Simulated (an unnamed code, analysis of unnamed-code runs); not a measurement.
# Vibrations at H_P in BP (F-43m)

Which modes are local to H_P in BP (F-43m), and how do they shift with mass?

Main program and level: unnamed code; plane-wave PAW DFT, PBE; finite-displacement force constants among the atoms nearest to a defect, the others at rest; PAW set soft_1.

## (1) The structure

The cell holds 54 atoms: 27 B, 26 P and 1 H. Its edges and angles: a = 9.648 Å, b = 9.648 Å, c = 9.648 Å, α = 60.0°, β = 60.0°, γ = 60.0°. It derives from BP (space group F-43m). Nearest the centre at fractional (0.250, 0.583, 0.583): H10 at 0.86 Å, B33 at 2.04 Å, B29 at 2.27 Å, B17 at 2.27 Å, B35 at 2.27 Å, P8 at 3.20 Å, P26 at 3.20 Å, P4 at 3.20 Å.

The cell's shortest repeat is 9.6 Å.

## (2) Vibrational modes, charge 0

Displacing only the atoms next to the defect is far cheaper than the whole cell and serves for modes that stay there; each atom costs up to six self-consistent solves.

The 5 atoms nearest to the defect's light atom are displaced in turn, the others stay at rest.

Contents of phon.q0/input.yaml:

```yaml
crystal:
  lattice:
    - [0.0, 6.82214757, 6.82214757]
    - [6.82214757, 0.0, 6.82214757]
    - [6.82214757, 6.82214757, 0.0]
  atoms:
    - { symbol: B, position: [-0.00124736511, -0.0001910754, 0.00269396287] }
    - { symbol: P, position: [0.24882225577, 0.24982631293, 0.25255144226] }
    - { symbol: B, position: [-0.00100296803, -0.00045724614, 0.33584105879] }
    - { symbol: P, position: [0.24821470173, 0.2519377672, 0.58481390343] }
    - { symbol: B, position: [-0.00108036596, -0.00070015842, 0.66987550719] }
    - { symbol: P, position: [0.24887580442, 0.2501155107, 0.9191804368] }
    - { symbol: B, position: [-0.00081008209, 0.33318705838, 0.00219896741] }
    - { symbol: P, position: [0.24834499371, 0.58235284315, 0.25321120359] }
    - { symbol: B, position: [-0.00093301821, 0.33305543856, 0.3358626147] }
    - { symbol: H, position: [0.28626302088, 0.62040219343, 0.47369274238] }
    - { symbol: B, position: [-0.00105545211, 0.33294938886, 0.6698546221] }
    - { symbol: P, position: [0.24886823042, 0.58286654533, 0.91914449005] }
    - { symbol: B, position: [-0.00082003324, 0.66648647806, 0.00219767418] }
    - { symbol: P, position: [0.24832102864, 0.91703826429, 0.25331426573] }
    - { symbol: B, position: [-0.00097854474, 0.66665793414, 0.33578966493] }
    - { symbol: P, position: [0.24819074524, 0.91608442129, 0.58482664037] }
    - { symbol: B, position: [-0.03840847486, 0.67883770504, 0.68180946072] }
    - { symbol: P, position: [0.2485146297, 0.91573526043, 0.92106604367] }
    - { symbol: B, position: [0.33099771074, -0.00121575693, 0.0062452045] }
    - { symbol: P, position: [0.58256841289, 0.24950835026, 0.25240977623] }
    - { symbol: B, position: [0.33264334265, -0.00046212072, 0.33582742327] }
    - { symbol: P, position: [0.58209539697, 0.25188099738, 0.58486719325] }
    - { symbol: B, position: [0.33312226382, -0.00164211482, 0.67125791039] }
    - { symbol: P, position: [0.58250868101, 0.24958757005, 0.9193611677] }
    - { symbol: B, position: [0.33249686084, 0.33317381948, 0.00219309552] }
    - { symbol: P, position: [0.58300900172, 0.58232101937, 0.25335884238] }
    - { symbol: B, position: [0.33265433637, 0.3330316419, 0.33577994736] }
    - { symbol: P, position: [0.58208994403, 0.58218287964, 0.58484353523] }
    - { symbol: B, position: [0.34485151102, 0.29560604945, 0.68177730709] }
    - { symbol: P, position: [0.58171368496, 0.58252051086, 0.92108721671] }
    - { symbol: B, position: [0.33101710373, 0.66503153376, 0.00614280137] }
    - { symbol: P, position: [0.58256628391, 0.9165599003, 0.25241574601] }
    - { symbol: B, position: [0.33611344445, 0.67014715216, 0.3245443633] }
    - { symbol: P, position: [0.58272418391, 0.91672896655, 0.58485931274] }
    - { symbol: B, position: [0.34483586153, 0.67882066758, 0.68174043671] }
    - { symbol: P, position: [0.58170547131, 0.91569177027, 0.92113118401] }
    - { symbol: B, position: [0.6657929584, -0.00022011019, 0.00271327226] }
    - { symbol: P, position: [0.91581387425, 0.24981546299, 0.25257555822] }
    - { symbol: B, position: [0.66613771397, 0.00013422801, 0.33465246171] }
    - { symbol: P, position: [0.91564859143, 0.24964154958, 0.58611353558] }
    - { symbol: B, position: [0.66430195561, -0.00173346048, 0.67131634345] }
    - { symbol: P, position: [0.91560783455, 0.24961178996, 0.91934726432] }
    - { symbol: B, position: [0.6657981389, 0.33276003596, 0.00270072154] }
    - { symbol: P, position: [0.91582284847, 0.58283004446, 0.25255659864] }
    - { symbol: B, position: [0.66553483218, 0.33299579706, 0.33585666099] }
    - { symbol: P, position: [0.9179229897, 0.58222587663, 0.58481774009] }
    - { symbol: B, position: [0.66531191302, 0.33291199287, 0.66988560357] }
    - { symbol: P, position: [0.91608221737, 0.5828864633, 0.91921251691] }
    - { symbol: B, position: [0.66474044806, 0.66499944322, 0.0062939897] }
    - { symbol: P, position: [0.91550080728, 0.91656841585, 0.25240926335] }
    - { symbol: B, position: [0.6655353216, 0.66663851056, 0.3358517146] }
    - { symbol: P, position: [0.91788594994, 0.91607408469, 0.58487060115] }
    - { symbol: B, position: [0.66434290063, 0.66713282938, 0.67128099774] }
    - { symbol: P, position: [0.91559205353, 0.91649770361, 0.91935671298] }
  host:
    repeats: [3, 3, 3]
    atoms:
      - { symbol: B, position: [0.0, 0.0, 0.0] }
      - { symbol: P, position: [0.75, 0.75, 0.75] }
basis:
  ecutwfc: 420
  xc_grid: 2
hamiltonian:
  xc: pbe
  pseudopotentials: { kind: paw, paw: { folder: soft_1 } }
kpoints:
  mp_grid: { grid: [1, 1, 1] }
scf:
  occupations: { method: fermi_dirac, width: 0.01 }
  max_iter: 80
output: {}
checkpoint:
  read: "../q0.relax_smeared.run"
  write: "../phon.q0.run"
  compress: false
  write_wavefunctions: false
  write_every: 100000
phonons:
  supercell: [1, 1, 1]
  displaced_sites: [7, 9, 13, 25, 32]
```

The run is started by

```
> dft run input.yaml --threads 4 --pin off --max-ram 7536MiB --backend cpu --events-out ev --progress --plain --runs-dir out
```

Numbers of over 12 decimals in the logs are rounded to 6 here.

The log of the run:

```text
[... repeated set-up lines and file paths are left out, and long positions are rounded to six places ...]
Engine: dft, aarch64-unknown-linux-gnu
Pseudopotentials: kind: paw
Pseudopotential: B, paw, valence charge 3, recommended cutoff 420 eV (normal), soft_1/B.paw
Pseudopotential: P, paw, valence charge 5, recommended cutoff 420 eV (normal), soft_1/P.paw
Pseudopotential: H, paw, valence charge 1, recommended cutoff 420 eV (normal), soft_1/H.paw
Functional definition: PBE
  parameter kappa = 0.804
  parameter beta = 0.066725
  exchange = pbe_x(kappa = kappa, mu = beta*pi^2/3)
  correlation = pbe_c(beta = beta)
Crystal: 54 atoms, lattice volume = 635.029 Å³
Basis set: ecut = 420 eV, 12339 PW (Γ), exchange–correlation on 144×144×144 points (8 copies of the dense FFT grid, shifted against one another)
Bands: 160, of which v1, the nominal top of the filled ones, is band 106 counted from 1 (105 counted from 0)
Symmetry: 1 space group operations
k-points: 1
Non-local potential: B, projectors of the file, l = 0: 2, l = 1: 2, l = 2: 1
Non-local potential: P, projectors of the file, l = 0: 2, l = 1: 2, l = 2: 1
Non-local potential: H, projectors of the file, l = 0: 2, l = 1: 1
PAW form: soft (Blöchl's): semilocal exchange-correlation on the pseudo side does not see the compensation charge
PAW one-centre angular grid: B, 110 points (default); XC on 64 Gauss nodes
PAW one-centre angular grid: P, 110 points (default); XC on 64 Gauss nodes
PAW one-centre angular grid: H, 110 points (default); XC on 64 Gauss nodes
Initial density: read from a saved state, or passed on in memory by an earlier SCF of this step, an earlier step, the calling program or the single point that the run made first
Initial wavefunctions: those read from a saved state, or passed on in memory by an earlier step or the calling program
Functional: x = pbe(κ = 0.804, μ = 0.219515), c = pbe(β = 0.066725)
iter 1 solved again at ethr=1.53e-11 eV; its pass at ethr=3.10e-3 eV (dr2=3.24e-8 eV) is discarded
SCF iter   1: F=—  HF=-23877.670941 eV  |F-HF|=—  |Δ(HF+E_count)|=         —  Δρ=2.04e-6  dr2=3.25e-8  ethr=1.53e-11  ⟨swp⟩=2.0  Hψ=450  notcnv=0
preconditioner: auto → Resta (q_TF=auto, 2.272 Å⁻¹)  ε∞=5.5  [insulator: Δε(μ)=0.953 eV  Ē_g=10.113 eV  σ=0.010 eV  W_gap=1.00  n_scr=136 (ndim 8)  ℏωp=21.5 eV  f_vac=0.000  D(μ)=0.00/eV (n_scr^D=0)  ε∞_Penn≈5.5]
SCF iter   2: F=—  HF=-23877.670941 eV  |F-HF|=—  |Δ(HF+E_count)|=   5.30e-9  Δρ=1.19e-6  dr2=8.01e-9  ethr=1.53e-11  ⟨swp⟩=2.0  Hψ=161  notcnv=0
SCF iter   3: F=—  HF=-23877.670941 eV  |F-HF|=—  |Δ(HF+E_count)|=   5.09e-9  Δρ=5.19e-7  dr2=2.28e-9  ethr=3.78e-12  ⟨swp⟩=2.0  Hψ=205  notcnv=0
SCF iter   4: F=-23877.670941 eV  HF=-23877.670941 eV  |F-HF|=3.64e-12  |Δ(HF+E_count)|=   1.14e-9  Δρ=7.56e-8  dr2=6.18e-11  ethr=1.00e-12  ⟨swp⟩=4.0  Hψ=655  notcnv=0
SCF 1 converged in 4 iterations: F = -23877.670941 eV  dr2 = 6.18e-11
[...]
SCF 2 converged in 8 iterations: F = -23877.670871 eV  dr2 = 9.70e-13
[...]
SCF 3 converged in 4 iterations: F = -23877.670868 eV  dr2 = 2.98e-12
[...]
SCF 4 converged in 8 iterations: F = -23877.670872 eV  dr2 = 1.15e-12
[...]
SCF 5 converged in 4 iterations: F = -23877.670870 eV  dr2 = 2.83e-12
[...]
SCF 6 converged in 8 iterations: F = -23877.670874 eV  dr2 = 1.60e-12
[...]
SCF 7 converged in 4 iterations: F = -23877.670868 eV  dr2 = 3.09e-12
[...]
SCF 8 converged in 8 iterations: F = -23877.670874 eV  dr2 = 1.40e-12
[...]
SCF 9 converged in 4 iterations: F = -23877.670868 eV  dr2 = 2.80e-12
[...]
SCF 10 converged in 8 iterations: F = -23877.670873 eV  dr2 = 1.58e-12
[...]
SCF 11 converged in 4 iterations: F = -23877.670869 eV  dr2 = 2.75e-12
[...]
SCF 12 converged in 8 iterations: F = -23877.670872 eV  dr2 = 1.26e-12
[...]
SCF 13 converged in 4 iterations: F = -23877.670867 eV  dr2 = 2.70e-12
[...]
SCF 14 converged in 8 iterations: F = -23877.670908 eV  dr2 = 7.37e-13
[...]
SCF 27 converged in 4 iterations: F = -23877.670869 eV  dr2 = 2.96e-12
[...]
SCF 28 converged in 8 iterations: F = -23877.670871 eV  dr2 = 8.47e-13
[...]
SCF 29 converged in 4 iterations: F = -23877.670868 eV  dr2 = 2.93e-12
[...]
SCF 30 converged in 8 iterations: F = -23877.670873 eV  dr2 = 1.44e-12
[...]
SCF 31 converged in 4 iterations: F = -23877.670869 eV  dr2 = 3.03e-12
SCF converged after 4 iterations
Free energy (F): -23877.670941 eV
Harris-Foulkes:  -23877.670941 eV  (|F-HF|=3.64e-12)
Internal energy: -23877.670941 eV  (E = F + TS)
E sigma→0 (E₀):  -23877.670941 eV
Fermi energy:    9.746734 eV
--- Per-component energies (eV) ---
  E_band       = 531.328189
  E_kinetic    = 3240.494063
  E_local      = -1917.360759  (includes V_loc(G=0)·N_el)
  E_nonlocal   = 1035.432530
  E_hartree    = 560.364387
  E_xc         = -2819.964910
  E_vxc        = -2678.749231  (∫ρ·V_xc dr)
  E_paw        = -16622.851346  (= ΣΔE_a)
  E_vpaw       = -269.216288  (= ΣTr[D̂ρ^β])
  E_aug_tail   = -0.000927  (compensation charges beyond the density's cutoff)
  E_ewald      = -7353.783979
  E_smearing   = -0.000000  (= −TS)
  E_closure    = 0.000000  (closes the sum)
  Σ components = -23877.670941   (vs F -23877.670941, Δ=0.00e0)
--- Forces (eV/Å), atoms counted from 1 ---
  atom   1  B      0.00073209    -0.00036568    -0.00135353
  atom   2  P     -0.00215335     0.00024409     0.00046790
  [... 1 atom left out ...]
  atom   4  P      0.00041035    -0.00273918     0.00049328
  [... 3 atoms left out ...]
  atom   8  P      0.00131657     0.00090629     0.00096891
  [... 1 atom left out ...]
  atom  10  H     -0.00009240     0.00104338     0.00198610
  [... 3 atoms left out ...]
  atom  14  P      0.00063055     0.00038401     0.00114946
  [... 2 atoms left out ...]
  atom  17  B     -0.00216726    -0.00171112    -0.00242804
  [... 4 atoms left out ...]
  atom  22  P     -0.00021876    -0.00021620     0.00184769
  [... 3 atoms left out ...]
  atom  26  P      0.00077383     0.00056318     0.00061113
  [... 2 atoms left out ...]
  atom  29  B     -0.00024993    -0.00151661    -0.00227501
  [... 3 atoms left out ...]
  atom  33  B     -0.00029426    -0.00005615     0.00000642
  [... 1 atom left out ...]
  atom  35  B      0.00084898    -0.00058109    -0.00134605
  [... 19 atoms left out ...]
  max |Σ_I F_I| component: 1.27e-6 eV/Å
--- Band table (eV) ---
  k-point 0: bands = ["-6.4853", "-4.6743", "-4.6742", "-4.6590", [... 152 left out ...] "15.2909", "15.2911", "15.3987", "16.5813"]
--- Phonons: 30 displaced members + reference (amplitude 0.0025 Å, Σ member SCF iterations 180) ---
  symmetry images taken by strict's conditions (phonons.symmetry_images: auto; settled by no image being taken that strict refuses)
  force constants formed among 5 of 54 sites (P 7, H 9, P 13, P 25, B 32); the other 49 at rest. The modes move the named sites alone.
  the frequencies, the zero-point energy and the sums are of the block with the acoustic sum rule laid on its rows. Row sums over every site: 5.1e-4 eV/Å² at the most
  transpose residual: 7.3e-5 eV/Å²
  largest component of a force at the reference: 2.0e-3 eV/Å on a named site, 4.9e-3 eV/Å on a site at rest
  frequencies among the named sites at Γ of the cell (cm⁻¹): 310.77 310.79 357.75 421.23 421.24 422.25 454.86 454.86 455.04 574.51 717.98 718.08 939.22 939.25 2698.35
  unstable modes among the named sites: 0
  frequencies as built, with no sum rule (cm⁻¹): 310.78 310.79 357.76 421.24 421.25 422.25 454.86 454.87 455.04 574.52 717.99 718.09 939.25 939.28 2698.36
  zero-point energy: 0.632083 eV/cell   skipped modes (ω ≤ 0): 0
  not written: the harmonic force-constant file, the file of eigenvectors (these modes' are written with the force constants), the density of states and the dispersion, which are of every site
```

Elapsed: 74 s, on 4 threads of Arm Neoverse V1, shared host; peak memory 0.74 GiB.

In the SCF lines HF is the Harris–Foulkes energy and dr2 the Hartree energy of the density residual, in eV; the loop may stop once dr2 is under the threshold and the program's other checks hold. Hψ counts applications of the Hamiltonian.

Frequencies (cm⁻¹): 311, 311, 358, 421, 421, 422, 455, 455, 455, 575, 718, 718, 939, 939, 2698.

The highest modes, neighbours within 0.3 cm⁻¹ together, with the atoms that hold the largest share of the mass-weighted motion:

| mode (cm⁻¹) | modes | mostly on | share |
| --- | --- | --- | --- |
| 2698 | 1 | H10 | 0.92 |
| 939 | 2 | H10 | 0.76 |
| 718 | 2 | B33 | 0.59 |
| 575 | 1 | B33 | 0.58 |
| 455 | 3 | 3 P atoms | 1.00 |
| 422 | 1 | 3 P atoms | 1.00 |
| 421 | 2 | 3 P atoms | 0.98 |

Displacements in the mode at 2698 cm⁻¹, the longest set to 1:

| atom | x | y | z |
| --- | --- | --- | --- |
| H10 | -0.58 | -0.58 | 0.58 |
| B33 | 0.05 | 0.05 | -0.05 |

The same force constants with one atom's mass changed (harmonic; one of equivalent atoms and modes; a selection: the three modes with most weight on each atom were tried, and rows pass where the shift fits the atom's share). 0.113 u is the muon, whose zero-point motion makes the harmonic value poor.

| atom | mass (u) | new mass (u) | mode (cm⁻¹) | with the new mass (cm⁻¹) | old over new |
| --- | --- | --- | --- | --- | --- |
| B33 | 10.810 | 10.013 | 718 | 734 | 0.978 |
| B33 | 10.810 | 10.013 | 574 | 588 | 0.977 |
| H10 | 1.008 | 0.113 | 2698 | 7768 | 0.347 |
| H10 | 1.008 | 2.014 | 2698 | 1985 | 1.360 |
| H10 | 1.008 | 2.014 | 939 | 802 | 1.172 |
| H10 | 1.008 | 3.016 | 2698 | 1685 | 1.602 |

## (3) Results

```yaml
atoms_displaced: 5
highest_modes: 2698, 939 (2 modes), 718 (2 modes), 575 cm⁻¹
highest_mode_lies_on: H10, share 0.92
```

What this shows: The highest mode among the displaced atoms lies at 2698 cm⁻¹, with a share of 0.92 on H10. More than 3 % above the host's highest zone-centre mode (804 cm⁻¹, from a linear-response run of the host's unit cell, which may be at another functional or a lower cutoff, so it is good to some per cent) lie 2698 cm⁻¹ (H10), 939 cm⁻¹ (2 modes, H10). A mode above the host's spectrum can't spread into the crystal, and holding atoms can only lower the highest mode, so that one is local unless the host has higher modes off the zone centre. In the relaxed cell the nearest neighbours of H10 are B33 at 1.17 Å, P8 at 2.55 Å and P14 at 2.55 Å. Whether the electrons beyond those of H⁺ bind to the hydrogen or fill the cell's lowest conduction state wasn't tested here; in the second case these are the modes of H⁺ beside free electrons. Deuterium moves the 2698 cm⁻¹ mode to 1985 cm⁻¹, a ratio of 1.360 against √2 = 1.414 for a hydrogen on a fixed wall. These values are harmonic: anharmonicity lowers a free stretch of hydrogen by some per cent, and for hydrogen in a short hydrogen bond or a bridge it is much larger. Limits: harmonic modes at zero temperature, the far atoms held, one cell of 54 atoms sampled at the zone centre, and PBE's own bond lengths, which move frequencies by a few per cent.

[Logs are printed without paths, hosts, clocks, repeated set-up lines and the standing remarks that a program may print on its own settings, such as how far it seeks lower states.]

[Hosts, paths, dates, database ids (printed as entryN), source tags and the programs' standing remarks are cut or masked in the printed files.]

[For some hosts the program warned that the k-mesh of the response run may be too coarse for force constants and the static dielectric constant; such warnings are not shown here.]
